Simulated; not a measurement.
# Sr_Zn (+1) in a 54-atom cell of ZnS (F-43m), part 2 of 2

How does the lattice of ZnS (F-43m) respond to Sr_Zn at charge +1, and which states lie at the filling edge? The model is a cell of 54 host atoms with 1 Zn taken out and 1 Sr put in.

Plane-wave PAW DFT, r2SCAN; relaxation and single points of a defect supercell at fixed charge in a uniform background.

So far: Starting point; Geometry, r2SCAN.

## 2. Geometry, r2SCAN (continued)

Level of this step: plane-wave PAW DFT, r2SCAN; relaxation of all atoms of a defect supercell at fixed charge in a uniform background; PAW set soft_1.

Step by step:

| step | energy less that of the first step (eV) | largest force component (eV/Å) |
| --- | --- | --- |
| 1 | 0.0000 | 3.7041 |
| 2 | -2.9481 | 1.4999 |
| 3 | -3.9603 | 0.1461 |
| 4 | -3.9377 | 0.4845 |
| 5 | -3.9996 | 0.0419 |
| 6 | -4.0047 | 0.0457 |
| 7 | -4.0117 | 0.0521 |
| 8 | -4.0153 | 0.0520 |
| 9 | -4.0185 | 0.0443 |
| 10 | -4.0197 | 0.0199 |
| 11 | -4.0197 | 0.0199 |
| 12 | -4.0201 | 0.0133 |
| 13 | -4.0210 | 0.0255 |
| 14 | -4.0180 | 0.1237 |
| 15 | -4.0278 | 0.0483 |
| 16 | -4.0301 | 0.0742 |
| 17 | -4.0357 | 0.0348 |
| 18 | -4.0372 | 0.0189 |
| 19 | -4.0378 | 0.0169 |

Relaxation steps 4, 14 were tried and not accepted.

The atoms that moved most (Å, from the sites as typed, ahead of the random displacement, the mean shift of all atoms taken out):

| atom | dx | dy | dz | length |
| --- | --- | --- | --- | --- |
| S40 | -0.435 | 0.275 | 0.434 | 0.673 |
| S24 | 0.433 | 0.274 | -0.435 | 0.672 |
| Sr47 | 0.112 | 0.619 | 0.112 | 0.639 |
| Zn25 | 0.087 | -0.173 | -0.105 | 0.220 |
| Zn9 | -0.105 | -0.172 | 0.087 | 0.220 |
| Zn11 | -0.059 | 0.066 | 0.167 | 0.189 |
| Zn43 | 0.166 | 0.064 | -0.059 | 0.187 |
| Zn5 | -0.156 | 0.027 | 0.034 | 0.162 |

The largest force component ends at 0.0169 eV/Å, within the tolerance of 0.02 eV/Å. The energy fell by 4.04 eV, counted from the randomly displaced start.

Neighbours of Sr47 at the end:

| atom | distance (Å) |
| --- | --- |
| S24 | 2.716 |
| S40 | 2.717 |
| S28 | 2.758 |
| S22 | 2.811 |
| Zn43 | 3.488 |
| Zn11 | 3.490 |
| Zn37 | 3.634 |
| Zn5 | 3.634 |
| S42 | 3.687 |

## 3. Levels and charges at this geometry

The relaxed structure is kept and the sampling changed to a 2×2×2 shifted mesh. This run also reports how far each state near the gap is spread, and the spin density at the nuclei.

The sampling is now a 2×2×2 shifted mesh.

qp1_M1.point/input.yaml

```yaml
crystal:
  checkpoint: "../qp1_M1.relax.run"
  host: checkpoint
total_charge: 1
basis:
  ecutwfc: 500
  xc_grid: 2
hamiltonian:
  xc: r2scan
  pseudopotentials: { kind: paw, paw: { folder: soft_1 } }
kpoints:
  mp_grid: { grid: [2, 2, 2], shift: [0.5, 0.5, 0.5] }
magnetization:
  spin_polarized: true
  initial_magnetization: 1
  spin_locking: { lock_magnetization: hard }
scf:
  occupations: { method: fermi_dirac, width: 0.01 }
  max_iter: 80
output:
  forces: true
  eigenvalues: true
  charged_corrections:
    epsilon: 6.09
    static_epsilon: 9.21
    defect_position: [0.666667, 0.333333, 0.666667]
  eigenstates: { localisation: true }
  populations: true
  efg: {}
checkpoint:
  read: "../qp1_M1.relax.run"
  write: "../qp1_M1.point.run"
  compress: false
  write_wavefunctions: false
  write_every: 100000
```

Started as:

```bash
$ dft run input.yaml --threads 4 --pin off --max-ram 15073MiB --backend cpu --events-out ev --progress --plain --runs-dir out
```

Numbers of over 12 decimals in the logs are rounded to 6 here.

The program printed:

```text
[...]
crystal.checkpoint: the structure is that of <dir>, a `relax` run, at its step 19: its result, under r2scan at a charge of 1 e; 54 atoms read, 0 with a starting moment; crystal.structure_sha256 for this input is
Sr: output.efg is read without spin–orbit coupling, which moves field gradients at and beside such atoms by some per cent and up to a factor of two; PAW files take it under magnetization.noncollinear and magnetization.spin_orbit
[...]
Crystal: 54 atoms, lattice volume = 1057.178 Å³
Basis set: ecut = 500 eV, 26813 PW (Γ), exchange–correlation on 180×180×180 points (8 copies of the dense FFT grid, shifted against one another)
Bands: 296, of which v1, the nominal top of the filled ones, is band 242 counted from 1 (241 counted from 0)
Symmetry: 1 space group operations
[...]
k-points: 4 of 8 (time reversal used)
[...]
Stability of the state it starts from, as read at its close in the collinear treatment: not read, because the mixer in use, unlike msr1, does not test its closes by its own steps (another_mixer); its run was given moments
Starting moments: Σ|m| = 1 μB on 54 of 54 sites; this step starts from the density that it was given
[...]
SCF iter  14: F=-114539.135785 eV  HF=-114539.135785 eV  |F-HF|=4.63e-9  |Δ(HF+E_count)|=   3.26e-9  Δρ=6.58e-7 (↑5.85e-7 ↓6.58e-7)  dr2=1.35e-8  dr2_τ=1.72e-10  dr2_m=1.58e-10  M=1.000 μB ∫|m|=1.135 μB  ethr=2.07e-11  ⟨swp⟩=3.5  Hψ=6571  notcnv=0
SCF 1 converged in 14 iterations: F = -114539.135785 eV  dr2 = 1.35e-8
[...]
this state was not tested for a lower state beside it, because the mixer in use, unlike msr1, does not test its closes by its own steps (another_mixer; see scf.mixing.algorithm and scf.lower_state_search)
SCF converged after 14 iterations
Magnetization: 1.0000 μB (242.0000 up, 241.0000 down)
Absolute magnetization: 1.1391 μB (∫|ρ↑−ρ↓|, with the PAW one-centre terms)
[...]
Per-site moments (μB) at R_I (Å): [(0.00133089, 0.961238), (0.157884, 0.966192), (0.00120209, 0.960798), [... 51 left out ...]
Free energy (F): -114539.135785 eV
[...]
Internal energy: -114539.131153 eV  (E = F + TS)
E sigma→0 (E₀):  -114539.133469 eV
Entropy (-TS):   -0.004633 eV (-0.086 meV/atom)
Fermi energy:    5.710030 (↑ 7.302147, ↓ 5.702675) eV
[...]
--- Forces (eV/Å), atoms counted from 1 ---
  atom   1  Zn     0.02127951     0.00798164     0.02474595
  atom   2  S     -0.01318304    -0.01334560    -0.02801144
  [... 19 atoms left out ...]
  atom  22  S      0.00788159    -0.04139512     0.00504194
  [... 1 atom left out ...]
  atom  24  S     -0.03988388    -0.00644070    -0.01035457
  [... 3 atoms left out ...]
  atom  28  S      0.00556202    -0.06870181     0.00405133
  atom  29  Zn     0.00127856     0.03694500     0.01675358
  [... 5 atoms left out ...]
  atom  35  Zn     0.01969368     0.03536780    -0.00465959
  [... 4 atoms left out ...]
  atom  40  S     -0.01253723    -0.00820186    -0.04443542
  atom  41  Zn     0.02093932     0.03551970     0.02345459
  [... 3 atoms left out ...]
  atom  45  Zn     0.01234851     0.03584296     0.00684105
  [... 1 atom left out ...]
  atom  47  Sr    -0.03015871    -0.09358179    -0.01954018
  [... 3 atoms left out ...]
  atom  51  Zn    -0.01157766     0.03707507     0.02317597
  [... 3 atoms left out ...]
  max |Σ_I F_I| component: 5.79e-4 eV/Å
--- PAW observables at the nuclei: V_zz in 10²¹ V/m², potentials from the cell's mean, atoms counted from 1 ---
  [... 42 lines on atoms farther from the defect left out ...]
  atom  22  S  V_zz =    -7.079819   η = 0.0476   by run symmetry: allowed
            electrostatic potential = -1633.379193 V   contact ρ = 19865.269550 e/Å³   contact ρ_s (e/Å³): all electrons +0.010387, valence +0.008181
  [... 2 lines on atoms farther from the defect left out ...]
  atom  24  S  V_zz =    -6.648861   η = 0.1724   by run symmetry: allowed
[...]
atom  28  S  V_zz =    -7.622363   η = 0.0638   by run symmetry: allowed
[...]
atom  29  Zn V_zz =    +1.170429   η = 0.8903   by run symmetry: allowed
[...]
atom  35  Zn V_zz =    -1.324529   η = 0.7149   by run symmetry: allowed
[...]
atom  40  S  V_zz =    -6.639882   η = 0.1747   by run symmetry: allowed
[...]
atom  41  Zn V_zz =    -1.298418   η = 0.7207   by run symmetry: allowed
[...]
atom  45  Zn V_zz =    +1.197474   η = 0.8897   by run symmetry: allowed
[...]
atom  47  Sr V_zz =    -6.572532   η = 0.6845   by run symmetry: allowed
[...]
atom  51  Zn V_zz =    -1.333003   η = 0.7585   by run symmetry: allowed
[...]
--- Charged-cell corrections in eV (Makov–Payne, q = +1.000 e, ε = 6.090 of the electrons, 9.210 with the ions) ---
[...]
E_corr1          = +0.335193  (monopole, q²α_M/2εL)
  F Makov-Payne    = n/a  (the rows are of the electrons' constant alone; dft place-levels tells what screens the charge)
[...]
--- Band table (eV; the first three rows and the last of 8) ---
[...]
[... further k-points left out ...]
--- Löwdin populations: 54 sites ---
  site symbol       q [e]    m [muB]
     0     Zn     10.6722     0.0001
     1      S      6.9907     0.2379
  [... 19 atoms left out ...]
    21      S      7.1629     0.0113
  [... 1 atom left out ...]
    23      S      7.1049     0.1780
  [... 3 atoms left out ...]
    27      S      7.1674     0.0256
    28     Zn     10.6664     0.0004
  [... 5 atoms left out ...]
    34     Zn     10.6639     0.0007
  [... 4 atoms left out ...]
    39      S      7.1051     0.1780
    40     Zn     10.6691     0.0003
  [... 3 atoms left out ...]
    44     Zn     10.6664     0.0004
  [... 1 atom left out ...]
    46     Sr      8.3970     0.0036
  [... 3 atoms left out ...]
    50     Zn     10.6640     0.0007
  [... 3 atoms left out ...]
  spilling = 0.010692 (of n_electrons = 483.000000)
```

It took 8.7 min on 4 threads of Arm Neoverse V1, shared host; peak memory 8.1 GiB; 32 min of CPU time.

Under r2SCAN at a 2×2×2 shifted mesh the largest force component on this structure is 0.09 eV/Å.

States next to the filling edge at the first k-point, on the run's own zero (eigenstates.tsv). The participation number counts the atoms that a state is spread over, of 54; bands count from 0.

| spin | band | energy (eV) | occupation | participation | largest share on | share |
| --- | --- | --- | --- | --- | --- | --- |
| down | 235 | 5.192 | 1.00 | 29.2 | S32 | 0.07 |
| down | 236 | 5.234 | 1.00 | 36.5 | S30 | 0.05 |
| down | 237 | 5.252 | 1.00 | 27.1 | S22 | 0.12 |
| down | 238 | 5.325 | 1.00 | 32.7 | S28 | 0.09 |
| down | 239 | 5.556 | 1.00 | 30.7 | S40 | 0.06 |
| down | 240 | 5.704 | 0.46 | 39.9 | S28 | 0.05 |
| down | 241 | 5.933 | 0.00 | 10.1 | S2 | 0.18 |
| down | 242 | 8.907 | 0.00 | 51.5 | Zn1 | 0.03 |
| down | 243 | 9.633 | 0.00 | 45.6 | Zn1 | 0.04 |
| down | 244 | 9.742 | 0.00 | 43.3 | Zn21 | 0.04 |
| down | 245 | 9.823 | 0.00 | 39.3 | Zn13 | 0.05 |
| up | 236 | 5.182 | 1.00 | 31.9 | S8 | 0.06 |
| up | 237 | 5.233 | 1.00 | 28.3 | S22 | 0.11 |
| up | 238 | 5.282 | 1.00 | 33.9 | S28 | 0.09 |
| up | 239 | 5.413 | 1.00 | 18.9 | S40 | 0.12 |
| up | 240 | 5.669 | 1.00 | 40.0 | S34 | 0.04 |
| up | 241 | 5.710 | 1.00 | 36.0 | S2 | 0.06 |
| up | 242 | 8.894 | 0.00 | 51.6 | Zn1 | 0.03 |
| up | 243 | 9.630 | 0.00 | 45.5 | Zn1 | 0.04 |
| up | 244 | 9.733 | 0.00 | 43.5 | Zn21 | 0.04 |
| up | 245 | 9.801 | 0.00 | 38.1 | Zn9 | 0.05 |
| up | 246 | 9.893 | 0.00 | 38.1 | Zn37 | 0.05 |

Valence electrons by atom (Löwdin), nearest atoms first, with the excess over far atoms of the same element, which can also hold differences between inequivalent host sites (the log counts sites from 0):

| atom | distance from the centre (Å) | electrons | excess |
| --- | --- | --- | --- |
| Sr47 | 0.64 | 8.397 | - |
| S22 | 2.30 | 7.163 | 0.060 |
| S28 | 2.47 | 7.167 | 0.064 |
| S24 | 2.99 | 7.105 | 0.002 |
| S40 | 3.00 | 7.105 | 0.002 |
| Zn29 | 3.73 | 10.666 | -0.004 |
| Zn45 | 3.73 | 10.666 | -0.004 |
| Zn35 | 3.79 | 10.664 | -0.007 |

The largest moments in the atoms' spheres: S2 0.16, S24 0.12, S40 0.12, S16 0.02, S32 0.02, S54 0.02 μB.

Contact couplings A = (2/3) μ0 ge μB gN μN ρs / (2S h), for each element's most abundant magnetic isotope:

| atom | isotope | distance from the centre (Å) | contact spin density (e/Å³) | A (MHz) |
| --- | --- | --- | --- | --- |
| S24 | 33S | 2.99 | 0.613 | 31.2 |
| S40 | 33S | 3.00 | 0.612 | 31.2 |
| S2 | 33S | 5.88 | 0.427 | 21.7 |
| Zn9 | 67Zn | 3.95 | -0.272 | -11.3 |
| Zn25 | 67Zn | 3.95 | -0.271 | -11.3 |
| Zn21 | 67Zn | 6.58 | -0.191 | -7.9 |
| Zn27 | 67Zn | 6.58 | -0.181 | -7.5 |
| Zn5 | 67Zn | 3.94 | -0.159 | -6.6 |
| Zn37 | 67Zn | 3.94 | -0.159 | -6.6 |
| Zn43 | 67Zn | 3.97 | -0.149 | -6.2 |

From the caveats of place-levels on the r2SCAN run of this state at a 2×2×2 shifted mesh, each cut to its opening words:

- charge +1 (1 μB): it parts from the run at its places by a charge that spreads by about 3.1 Å along one vector (1.6 Å or more is wide), by its potential at epsilon 6.09, taken [...]
- charge +1 (1 μB): a band-filling correction moves a carrier to the host's band edge, which changes its energy by -0.077 eV
- charge +1 (1 μB): the far atoms show a dipole or second moment of the defect's charge, for which the correction takes or leaves out 0.074 eV: further moments aren't read, and [...]
- charge +1 (1 μB): its moments are held at its close (magnetization.spin_locking), by a field of 0.004 eV a Bohr magneton, and its energy and levels are of the state that this [...]
- charge +1 (1 μB): flagged: stability check not made

## 4. Outcome

| Item | Value |
| --- | --- |
| charge | +1 |
| total moment | 1.00 μB, locked in the input |
| energy gained in the first finished relaxation of this state as set up | 4.04 eV, from the randomly displaced start |
| largest displacement from the ideal sites | 0.67 Å |
| neighbours of Sr47 | S 2.72, S 2.72, S 2.76, S 2.81, Zn 3.49, Zn 3.49 Å |
| move of Sr47 off its site | 0.64 Å |
| states at the filling edge | filled in part |
| largest moment in an atom's sphere | 0.16 μB on S2 |

What this shows: At charge +1 the cell relaxes by 4.04 eV from its start (a figure that depends in part on that start) in its first finished relaxation; after the last one (r2SCAN) atoms stand up to 0.67 Å from the ideal sites. place-levels (r2SCAN) holds charge +1 at 1 μB, and puts (+1/0) at -0.16 eV (with band filling) above the valence top, with a gap of 2.70 eV. The energy fell by 4.038 eV from the randomly displaced start; against the sites as typed, S40 ends farthest off, by 0.67 Å, once the mean shift is taken out. Sr47 ends 0.64 Å from where it was put, so the defect's name tells the start alone. Against a neutral run at the same places, place-levels reads the difference in charge as wide (3.10 Å where it is widest against the cell, wide from 1.62 Å); the carrier so read can be that of either run. Under r2SCAN at a 2×2×2 shifted mesh, some levels at the filling edge are filled in part, under a smearing of 0.01 eV. Under r2SCAN at a 2×2×2 shifted mesh, the place-levels run that reads this state adds a band-filling term of -0.08 eV, which it does where it finds carriers beyond a band edge of the host. What this leaves open: r2SCAN makes the gap too small and tends to spread out bound carriers.

[Logs are printed without paths, hosts, clocks, repeated set-up lines and the standing remarks that a program may print on its own settings, such as how far it seeks lower states.]

[Hosts, paths, dates, database ids (printed as entryN), source tags and the programs' standing remarks are cut or masked in the printed files.]

[A defect's name tells the site on which it was built; relaxed atoms can leave that site.]

[For some hosts the program warned that the k-mesh of the response run may be too coarse for force constants and the static dielectric constant; such warnings are not shown here.]
